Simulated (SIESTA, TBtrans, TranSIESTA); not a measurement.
# point contact of two Cu(111) tips, apexes (Cu and Cu) 2.92 Å apart as built, 3 x 3 cell (relaxed at zero bias, lead layers held): electron transport, part 2 of 4

The experiment to be met: in break junctions of the monovalent metals, Cu among them, the last plateau before tunnelling lies close to 1 G0 and is taken as a one-atom contact (Quantum properties of atomic-sized conductors (review, 2002), arXiv cond-mat/0208239). Which level of theory is enough for the transmission of point contact of two Cu(111) tips, apexes (Cu and Cu) 2.92 Å apart as built, 3 x 3 cell (relaxed at zero bias, lead layers held)? The current runs along the third cell vector; the first and last atoms are layers of the leads.

SIESTA 5.4.2, TBtrans 5.4.2 and TranSIESTA 5.4.2; PBE, numerical atomic orbitals (SZP), PseudoDojo norm-conserving files converted to PSML; other levels are named step by step (the session's first sound run).

So far. Step 2 (Relaxing the channel): The path lists 10 of the run's 23 geometries, picked evenly, with step numbers rebuilt afterwards that can be off by one. From the first geometry to the last the energy changes by -0.940 eV. Step 3 (One principal layer of the lead): SIESTA lists orbital radii in bohr. The longest on the lead's atoms, 6.29 bohr, is 3.33 Å, so two such orbitals overlap up to 6.66 Å; the nearest atoms of layers two apart are 8.54 Å apart.

In doubt: a PseudoDojo file used here is known to give poor structures and forces, which bears on pressures, cells, forces and phonons.

### Step 4. The junction at zero bias, case PBE, SZP, periodic

This step: PBE, numerical atomic orbitals (SZP), PseudoDojo norm-conserving files converted to PSML; periodic run of the junction (SIESTA 5.4.2).

System of this step: point contact of two Cu(111) tips, apexes (Cu and Cu) 2.92 Å apart as built, 3 x 3 cell as built, then relaxed. The cell holds 71 atoms: 71 Cu. Cell: a = 7.722 Å, b = 7.722 Å, c = 23.725 Å, α = 90.0°, β = 90.0°, γ = 60.0°. Regions: left electrode layer, 27 atoms (27 Cu); scattering region, 17 atoms (17 Cu); right electrode layer, 27 atoms (27 Cu). The structure's axis is c.

The junction runs as a periodic cell, and its Hamiltonian is saved for the transmission.

The input, DEV.fdf:

```
SystemLabel DEV
NumberOfAtoms 71
NumberOfSpecies 1
%block ChemicalSpeciesLabel
  1 29 Cu
%endblock ChemicalSpeciesLabel
LatticeConstant 1.0 Ang
%block LatticeVectors
  7.721606 0.000000 0.000000
  3.860803 6.687107 0.000000
  0.000000 0.000000 23.725394
%endblock LatticeVectors
AtomicCoordinatesFormat Ang
%block AtomicCoordinatesAndAtomicSpecies
  0.000000 0.000000 1.050777 1
  1.286934 2.229036 1.050777 1
  2.573869 4.458071 1.050777 1
  2.573869 0.000000 1.050777 1
  3.860803 2.229036 1.050777 1
  5.147737 4.458071 1.050777 1
  5.147737 0.000000 1.050777 1
  6.434672 2.229036 1.050777 1
  7.721606 4.458071 1.050777 1
  1.286934 0.743012 3.152332 1
  2.573869 2.972048 3.152332 1
  3.860803 5.201083 3.152332 1
  3.860803 0.743012 3.152332 1
  5.147737 2.972048 3.152332 1
  6.434672 5.201083 3.152332 1
  6.434672 0.743012 3.152332 1
  7.721606 2.972048 3.152332 1
  9.008540 5.201083 3.152332 1
  2.573869 1.486024 5.253887 1
  3.860803 3.715059 5.253887 1
  5.147737 5.944095 5.253887 1
  5.147737 1.486024 5.253887 1
  6.434672 3.715059 5.253887 1
  7.721606 5.944095 5.253887 1
  7.721606 1.486024 5.253887 1
  9.008540 3.715059 5.253887 1
  10.295475 5.944095 5.253887 1
  5.147659 4.404058 7.149948 1
  3.907466 2.255967 7.149956 1
  6.387863 2.255966 7.149950 1
  5.147740 2.972048 9.056282 1
  5.147710 2.972035 12.553180 1
  5.147483 4.399939 14.468432 1
  3.910581 2.257778 14.467975 1
  6.384196 2.257880 14.468431 1
  2.573869 1.486024 16.369952 1
  3.860803 3.715059 16.369952 1
  5.147737 5.944095 16.369952 1
  5.147737 1.486024 16.369952 1
  6.434672 3.715059 16.369952 1
  7.721606 5.944095 16.369952 1
  7.721606 1.486024 16.369952 1
  9.008540 3.715059 16.369952 1
  10.295475 5.944095 16.369952 1
  0.000000 0.000000 18.471507 1
  1.286934 2.229036 18.471507 1
  2.573869 4.458071 18.471507 1
  2.573869 0.000000 18.471507 1
  3.860803 2.229036 18.471507 1
  5.147737 4.458071 18.471507 1
  5.147737 0.000000 18.471507 1
  6.434672 2.229036 18.471507 1
  7.721606 4.458071 18.471507 1
  1.286934 0.743012 20.573062 1
  2.573869 2.972048 20.573062 1
  3.860803 5.201083 20.573062 1
  3.860803 0.743012 20.573062 1
  5.147737 2.972048 20.573062 1
  6.434672 5.201083 20.573062 1
  6.434672 0.743012 20.573062 1
  7.721606 2.972048 20.573062 1
  9.008540 5.201083 20.573062 1
  2.573869 1.486024 22.674617 1
  3.860803 3.715059 22.674617 1
  5.147737 5.944095 22.674617 1
  5.147737 1.486024 22.674617 1
  6.434672 3.715059 22.674617 1
  7.721606 5.944095 22.674617 1
  7.721606 1.486024 22.674617 1
  9.008540 3.715059 22.674617 1
  10.295475 5.944095 22.674617 1
%endblock AtomicCoordinatesAndAtomicSpecies
XC.Functional GGA
XC.Authors PBE
PAO.BasisSize SZP
PAO.EnergyShift 0.01 Ry
PAO.SplitNorm 0.15
Mesh.Cutoff 300 Ry
ElectronicTemperature 300 K
Spin non-polarized
MaxSCFIterations 200
SCF.MustConverge true
SCF.DM.Tolerance 0.0001
SCF.H.Tolerance 0.001 eV
SCF.Mixer.Method Pulay
SCF.Mixer.Weight 0.05
SCF.Mixer.History 10
WriteMullikenPop 1
%block kgrid.MonkhorstPack
  4 0 0 0.0
  0 4 0 0.0
  0 0 2 0.0
%endblock kgrid.MonkhorstPack
%block TS.Elecs
  Left
  Right
%endblock TS.Elecs
%block TS.Elec.Left
  HS ELEC.TSHS
  chemical-potential Left
  semi-inf-direction -A3
  electrode-position 1
  bulk false
  Eta 0.0001 eV
  Out-of-core true
  tbt.Out-of-core false
%endblock TS.Elec.Left
%block TS.Elec.Right
  HS ELEC.TSHS
  chemical-potential Right
  semi-inf-direction +A3
  electrode-position end -1
  bulk false
  Eta 0.0001 eV
  Out-of-core true
  tbt.Out-of-core false
%endblock TS.Elec.Right
%block TS.ChemPots
  Left
  Right
%endblock TS.ChemPots
%block TS.ChemPot.Left
  mu V/2
  contour.eq
    begin
      C-Left
      T-Left
    end
%endblock TS.ChemPot.Left
%block TS.Contour.C-Left
  part circle
  from -130.0 eV + V/2 to -10 kT + V/2
  points 40
  method g-legendre
%endblock TS.Contour.C-Left
%block TS.Contour.T-Left
  part tail
  from prev to inf
  points 10
  method g-fermi
%endblock TS.Contour.T-Left
%block TS.ChemPot.Right
  mu -V/2
  contour.eq
    begin
      C-Right
      T-Right
    end
%endblock TS.ChemPot.Right
%block TS.Contour.C-Right
  part circle
  from -130.0 eV - V/2 to -10 kT - V/2
  points 40
  method g-legendre
%endblock TS.Contour.C-Right
%block TS.Contour.T-Right
  part tail
  from prev to inf
  points 10
  method g-fermi
%endblock TS.Contour.T-Right
TS.Elecs.Neglect.Principal true
TS.Contours.Eq.Pole 2.5 eV
%block TS.Contours.nEq
  neq
%endblock TS.Contours.nEq
%block TS.Contour.nEq.neq
  part line
  from -|V|/2 - 5 kT to |V|/2 + 5 kT
  delta 0.02 eV
  method mid-rule
%endblock TS.Contour.nEq.neq
SaveElectrostaticPotential true
DM.UseSaveDM true
SolutionMethod diagon
TS.HS.Save true
```

Run with:

```
$ OMP_NUM_THREADS=1 mpirun -n 8 siesta DEV.fdf > periodic.scf0.out
```

Log:

```text
[set-up: chosen lines alone; mixer, timer, moment and ruler lines and repeats of a warning are left out throughout]
                           *  WELCOME TO SIESTA  *
reinit: Reading from file DEV.fdf
reinit: System Label: DEV
Semicore shell(s) with  8 electrons included in the valence for Cu
# WARNING: This information might be incomplete!
siesta: System type = bulk
initatomlists: Number of atoms, orbitals, and projectors:     71   923  1278
redata: Spin configuration                          = none
redata: Mesh Cutoff                                 =   300.0000 Ry
redata: Max. number of SCF Iter                     =      200
Total number of electrons:  1349.000000
siesta: k-grid: Number of k-points = 23
Attempting to read DM from file... Failed...
InitMesh: MESH = 72 x 72 x 250 = 1296000
InitMesh: Mesh cutoff (required, used) =   300.000   306.871 Ry
[...]
iscf     Eharris(eV)        E_KS(eV)     FreeEng(eV)     dDmax    Ef(eV) dHmax(eV)
   scf:    1  -361852.430175  -364789.296409  -364789.459386  1.244632  3.434536 94.137712
   scf:    2  -323600.649539  -353339.856240  -353339.961188  1.787508  3.205069452.768698
   scf:    3  -361787.722524  -365481.034082  -365481.129845  1.805037  2.176185 60.840863
   scf:    4  -365877.378300  -365816.488277  -365816.579775  0.470114  0.603725 53.617374
   scf:    5  -366102.415893  -366054.838664  -366054.918385  0.137212 -0.146405 26.621351
   scf:    6  -366187.314481  -366143.891092  -366143.957659  0.115950 -0.955466  8.985641
   scf:    7  -366196.334901  -366174.582529  -366174.641075  0.087743 -1.586752  7.033583
   scf:    8  -366202.586251  -366191.001272  -366191.057296  0.079294 -1.954966  5.849231
   scf:    9  -366198.500716  -366197.869700  -366197.921090  0.067595 -1.900820  3.243873
   scf:   10  -366198.543752  -366198.336804  -366198.389844  0.025046 -1.814841  3.461018
   scf:   11  -366199.087651  -366198.899760  -366198.950999  0.017642 -1.792395  1.984740
   scf:   12  -366199.072597  -366199.009314  -366199.059662  0.007924 -1.822914  1.334819
   scf:   13  -366199.129929  -366199.089273  -366199.139463  0.008030 -1.827896  0.323476
   scf:   14  -366199.093748  -366199.094606  -366199.145026  0.001796 -1.837281  0.301283
   scf:   15  -366199.098380  -366199.102089  -366199.152284  0.003582 -1.847367  0.280414
   scf:   16  -366199.103471  -366199.104170  -366199.154535  0.002217 -1.851488  0.064619
   scf:   17  -366199.105138  -366199.105027  -366199.155487  0.001186 -1.857855  0.119189
   scf:   18  -366199.107365  -366199.106401  -366199.156877  0.000769 -1.864065  0.072887
   scf:   19  -366199.107436  -366199.106988  -366199.157502  0.000703 -1.868264  0.018765
   scf:   20  -366199.107214  -366199.107138  -366199.157667  0.000485 -1.871310  0.033774
   scf:   21  -366199.107262  -366199.107214  -366199.157765  0.000261 -1.873389  0.009743
   scf:   22  -366199.107290  -366199.107259  -366199.157813  0.000208 -1.875451  0.008525
   scf:   23  -366199.107279  -366199.107269  -366199.157820  0.000074 -1.875891  0.004396
   scf:   24  -366199.107273  -366199.107272  -366199.157824  0.000140 -1.876555  0.001896
   scf:   25  -366199.107269  -366199.107271  -366199.157825  0.000023 -1.876614  0.001587
   scf:   26  -366199.107271  -366199.107271  -366199.157826  0.000019 -1.876541  0.001417
   scf:   27  -366199.107269  -366199.107270  -366199.157826  0.000019 -1.876564  0.001110
   scf:   28  -366199.107262  -366199.107266  -366199.157827  0.000068 -1.876840  0.000393
SCF Convergence by DM+H criterion
max |DM_out - DM_in|         :     0.0000679672
max |H_out - H_in|      (eV) :     0.0003933294
SCF cycle converged after 28 iterations
[...]
siesta: E_KS(eV) =          -366199.1073
[...]
Max    0.731062    constrained
[...]
siesta: Final energy (eV):
siesta:  Band Struct. =  -50805.799678
siesta:       Kinetic =  167430.542761
siesta:       Hartree =  635173.064247
siesta:         Edftu =       0.000000
siesta:       Eso     =       0.000000
siesta:    Ext. field =       0.000000
siesta:         Exch. =  -42711.396169
siesta:         Corr. =   -2255.521851
siesta:     Bulk bias =       0.000000
siesta:   Exch.-corr. =  -44966.918020
siesta:  Ion-electron =-1442102.736534
siesta:       Ion-ion =  318266.940280
siesta:       Ekinion =       0.000000
siesta: D3 dispersion =       0.000000
siesta:         Total = -366199.107266
siesta:         Fermi =      -1.876840
[...]
WARNING: BASIS_ENTHALPY and BASIS_HARRIS_ENTHALPY files are deprecated. They will be removed in future releases.
[...]
dhscf: Vacuum level (max, mean) =    2.127291    1.742798 eV
[...]
Job completed
Job completed
```

The job ended after 14 min (8 MPI ranks of Arm Neoverse N1, shared host; peak memory 1.8 GiB).

Numbers from this step:

```
free energy  : -366199.1578 eV
Fermi energy : -1.877 eV
orbitals     : 923
```

This run is periodic; the leads' self-energies come in only at the next step. The largest force on an atom between the electrode layers is 0.86 eV/Å; atoms there that the relaxation held count too.

### Step 5. T(E) at 0 V, case PBE, SZP, periodic

This step: PBE, numerical atomic orbitals (SZP), PseudoDojo norm-conserving files converted to PSML; Hamiltonian of the periodic cell between leads' self-energies (TBtrans 5.4.2).

T(E) comes from the Green function of the saved Hamiltonian with both leads attached, energy by energy.

The input, TBT.fdf:

```
TS.Voltage 0 eV
TBT.HS DEV.TSHS
%block TBT.k
  4 0 0 0.0
  0 4 0 0.0
  0 0 1 0.0
%endblock TBT.k
%block TBT.Contour.line
  from -1.02 eV to 1.02 eV
  delta 0.04 eV
  method mid-rule
%endblock TBT.Contour.line
TBT.T.Bulk true
TBT.DOS.Gf true
TBT.T.Eig 5
TBT.Elecs.Eta 0.0001 eV
%include DEV.fdf
```

Run with:

```
$ OMP_NUM_THREADS=1 mpirun -n 8 tbtrans TBT.fdf > periodic.tbt0.out
```

Log:

```text
[set-up: chosen lines alone; mixer, timer, moment and ruler lines and repeats of a warning are left out throughout]
                           *  WELCOME TO TBtrans  *
reinit: Reading from file TBT.fdf
reinit: System Label: DEV
tbt: Number of transport k-points = 10
tbt: Electronic temperature (reference)             =  300.0000 K
tbt: No applied bias
tbt:           >> Electrodes <<
tbt: >> Left
tbt:   Chemical shift                               =    0.000000 eV
tbt:   Electronic temperature                       =  300.000000 K
tbt:   Electrode self-energy imaginary Eta          =  0.1000E-03 eV
tbt: >> Right
tbt:   Chemical shift                               =    0.000000 eV
tbt:   Electronic temperature                       =  300.000000 K
tbt:   Electrode self-energy imaginary Eta          =  0.1000E-03 eV
ts:              >> TBtrans contour <<
 Left principal cell is perfect!
 Right principal cell is perfect!
Region (17): [A]-device
  [ 28 -- 44 ]
  [ 1 -- 27 ]
  [ 28 -- 32 ]
  [ 45 -- 71 ]
  [ 32 -- 44 ]
Region (2): [TRI] device region
tbt: [memory] sum of electrode and sparse: 30.948 MB
tbt: Estimated file size of DEV.TBT.nc: 1.822 MB
[...]
Currents (ensure entire Fermi function window):
Left -> Right, V [V] / I [A]:  0.00000     V /  0.00000     A
Left -> Right, V [V] / P [W]:  0.00000     V /  0.00000     W
```

The job ended after 8.3 min (8 MPI ranks; peak memory 0.81 GiB).

Numbers from this step:

- transmission at the Fermi level: 0.6908
- open channels of the lead: 7.310
- conductance: 0.6516 G₀

One spin. Table of transmission by energy, zero at the Fermi level:

energy (eV), transmission and a bar from the least value:
```
   -1.000      0.272 
   -0.920      0.286 #
   -0.800      0.307 ##
   -0.720      0.347 #####
   -0.600      0.365 ######
   -0.520      0.418 ##########
   -0.440      0.466 #############
   -0.320      0.504 ###############
   -0.240      0.560 ###################
   -0.160      0.626 #######################
   -0.040      0.727 ##############################
    0.000      0.691 ############################
    0.040      0.563 ###################
    0.160      0.501 ###############
    0.240      0.509 ################
    0.320      0.524 #################
    0.440      0.552 ##################
    0.520      0.573 ####################
    0.600      0.594 #####################
    0.720      0.625 #######################
    0.800      0.645 #########################
    0.880      0.658 #########################
    0.920      0.620 #######################
    1.000      0.610 ######################
```

At the mean Fermi level; k in fractions of b1, b2. Transmission by k:

```csv
k1,k2,weight,t
-0.25,-2.85e-17,0.125,0.8793
0,0,0.0625,0.1365
0.5,5.70e-17,0.0625,0.6416
-0.25,0.25,0.125,0.6193
0,0.25,0.125,0.8793
0.25,0.25,0.125,0.8792
0.5,0.25,0.125,0.6193
-0.25,0.5,0.125,0.6193
0,0.5,0.0625,0.6416
0.5,0.5,0.0625,0.6417
```

One spin. Table of open channels of the lead by energy, zero at the Fermi level:

```csv
energy (eV),open channels of the lead
-1.000,5.69
-0.920,5.69
-0.800,5.69
-0.720,5.81
-0.600,5.81
-0.520,5.82
-0.440,6.56
-0.320,7.30
-0.240,7.68
-0.160,7.68
-0.040,7.68
0.000,7.31
0.040,7.31
0.160,7.31
0.240,7.31
0.320,7.31
0.440,7.31
0.520,7.31
0.600,7.31
0.720,7.31
0.800,7.31
0.920,7.31
1.000,7.31
```

Table of eigenchannel transmission by energy, zero at the Fermi level:

```csv
energy (eV),channel 1,channel 2,channel 3
-1.000,0.271,9.5e-4,4.8e-4
-0.960,0.277,8.4e-4,4.3e-4
-0.880,0.292,7.3e-4,3.8e-4
-0.840,0.300,7.1e-4,3.8e-4
-0.800,0.306,7.0e-4,3.8e-4
-0.720,0.346,7.3e-4,4.0e-4
-0.680,0.387,7.4e-4,4.1e-4
-0.640,0.361,7.6e-4,4.3e-4
-0.560,0.382,8.2e-4,4.7e-4
-0.520,0.416,8.5e-4,4.9e-4
-0.440,0.465,9.8e-4,5.8e-4
-0.400,0.468,0.00105,6.2e-4
-0.360,0.481,0.00112,6.6e-4
-0.280,0.527,0.00127,7.7e-4
-0.240,0.558,0.00134,8.3e-4
-0.200,0.590,0.00143,9.1e-4
-0.120,0.657,0.00162,0.00110
-0.080,0.692,0.00172,0.00121
-0.040,0.724,0.00178,0.00132
0.000,0.688,0.00172,0.00102
0.040,0.560,0.00186,0.00103
0.080,0.515,0.00201,0.00111
0.120,0.500,0.00217,0.00121
0.200,0.500,0.00251,0.00147
0.240,0.505,0.00270,0.00162
0.280,0.511,0.00290,0.00178
0.360,0.528,0.00334,0.00215
0.400,0.537,0.00359,0.00234
0.440,0.546,0.00386,0.00254
0.520,0.565,0.00455,0.00289
0.560,0.575,0.00496,0.00304
0.640,0.595,0.00590,0.00333
0.680,0.605,0.00642,0.00347
0.720,0.615,0.00698,0.00359
0.800,0.633,0.00823,0.00373
0.840,0.640,0.00892,0.00372
0.880,0.645,0.00965,0.00354
0.960,0.596,0.0113,0.00333
1.000,0.594,0.0123,0.00362
```

The conductance is 0.652 G0. At the Fermi level one eigenchannel carries it, with T = 0.69 (means over the transverse mesh). By hand: With G0 = 2e²/h = 77.48 µS, G = 0.652 × 77.48 µS = 50.5 µS, a resistance of 19.8 kΩ a cell.

### Step 6. The junction at zero bias, case basis SZ

This step: PBE, numerical atomic orbitals (SZ), PseudoDojo norm-conserving files converted to PSML; periodic run of the junction (SIESTA 5.4.2).

Changed here: basis SZ. A smaller basis is cheaper as a rule and a larger one more complete; the conductance shows what that is worth. The electrode was run again at this level first.

DEV.fdf, as its differences from that of step 4:

```diff
@@ -88,3 +88,3 @@
 XC.Authors PBE
-PAO.BasisSize SZP
+PAO.BasisSize SZ
 PAO.EnergyShift 0.01 Ry
```

Run with:

```
$ OMP_NUM_THREADS=1 mpirun -n 8 siesta DEV.fdf > sz.scf0.out
```

Log:

```text
[...]
initatomlists: Number of atoms, orbitals, and projectors:     71   710  1278
siesta: k-grid: Number of k-points = 23
Attempting to read DM from file... Failed...
InitMesh: MESH = 72 x 72 x 250 = 1296000
[...]
iscf     Eharris(eV)        E_KS(eV)     FreeEng(eV)     dDmax    Ef(eV) dHmax(eV)
[...]
scf:   15  -365855.991268  -365855.991270  -365856.025378  0.000184  3.921897  0.009696
   scf:   16  -365855.991284  -365855.991277  -365856.025380  0.000109  3.921748  0.005350
   scf:   17  -365855.991292  -365855.991286  -365856.025382  0.000284  3.921968  0.003597
   scf:   18  -365855.991285  -365855.991285  -365856.025382  0.000057  3.922008  0.000737
[...]
SCF Convergence by DM+H criterion
max |DM_out - DM_in|         :     0.0000567909
max |H_out - H_in|      (eV) :     0.0007367404
SCF cycle converged after 18 iterations
siesta:         Total = -365855.991285
siesta:         Fermi =       3.922008
dhscf: Vacuum level (max, mean) =    1.716206    1.640432 eV
Job completed
```

Wall time 4.8 min (8 MPI ranks); peak memory 1.5 GiB.

### Step 7. Transmission at zero bias, case basis SZ

This step: PBE, numerical atomic orbitals (SZ), PseudoDojo norm-conserving files converted to PSML; Hamiltonian of the periodic cell between leads' self-energies (TBtrans 5.4.2).

TBT.fdf is that of step 5.

Run with:

```
$ OMP_NUM_THREADS=1 mpirun -n 8 tbtrans TBT.fdf > sz.tbt0.out
```

Log:

```text
[set-up: chosen lines alone; mixer, timer, moment and ruler lines and repeats of a warning are left out throughout]
                           *  WELCOME TO TBtrans  *
reinit: Reading from file TBT.fdf
reinit: System Label: DEV
tbt: Number of transport k-points = 10
tbt: Electronic temperature (reference)             =  300.0000 K
tbt: No applied bias
tbt:           >> Electrodes <<
tbt: >> Left
tbt:   Chemical shift                               =    0.000000 eV
tbt:   Electronic temperature                       =  300.000000 K
[...]
tbt:   Electronic temperature                       =  300.000000 K
tbt:   Electrode self-energy imaginary Eta          =  0.1000E-03 eV
ts:              >> TBtrans contour <<
 Left principal cell is perfect!
 Right principal cell is perfect!
Region (17): [A]-device
  [ 28 -- 44 ]
  [ 1 -- 27 ]
  [ 28 -- 32 ]
  [ 45 -- 71 ]
  [ 32 -- 44 ]
Region (2): [TRI] device region
tbt: [memory] sum of electrode and sparse: 14.923 MB
tbt: Estimated file size of DEV.TBT.nc: 1.406 MB
[...]
Currents (ensure entire Fermi function window):
Left -> Right, V [V] / I [A]:  0.00000     V /  0.00000     A
Left -> Right, V [V] / P [W]:  0.00000     V /  0.00000     W
```

It took 4 min on 8 MPI ranks; peak memory 0.56 GiB.

One spin. Table of transmission by energy, zero at the Fermi level:

energy (eV), transmission and a bar from the least value:
```
   -1.000      0.319 #
   -0.920      0.322 ########
   -0.880      0.323 ###########
   -0.800      0.324 ################
   -0.720      0.326 ####################
   -0.640      0.326 ######################
   -0.600      0.327 #######################
   -0.520      0.327 #######################
   -0.440      0.327 #########################
   -0.360      0.329 #############################
   -0.320      0.329 ##############################
   -0.280      0.329 ##############################
   -0.240      0.329 ##############################
   -0.160      0.328 #############################
   -0.120      0.328 ############################
   -0.040      0.327 ##########################
    0.000      0.327 ########################
    0.040      0.327 #######################
    0.120      0.326 ####################
    0.160      0.325 ###################
    0.240      0.324 ################
    0.320      0.323 #############
    0.360      0.323 ###########
    0.440      0.322 #########
    0.520      0.321 ######
    0.600      0.320 ####
    0.640      0.320 ###
    0.720      0.319 #
    0.800      0.319 
    0.880      0.319 
    0.920      0.319 
    1.000      0.319 #
```

The conductance is 0.327 G0, 0.50 times that of the case PBE, SZP, periodic. At the Fermi level one eigenchannel carries it, with T = 0.33 (means over the transverse mesh).

[end of part 2 of 4]

[Logs are printed without paths, hosts, clocks, repeated set-up lines and the standing remarks that a program may print on its own settings, such as how far it seeks lower states.]

[Hosts, paths, dates, database ids (printed as entryN), source tags and the programs' standing remarks are cut or masked in the printed files.]

[The hand estimate by Mott's formula is printed only where it lies within 25 % of the full integral.]
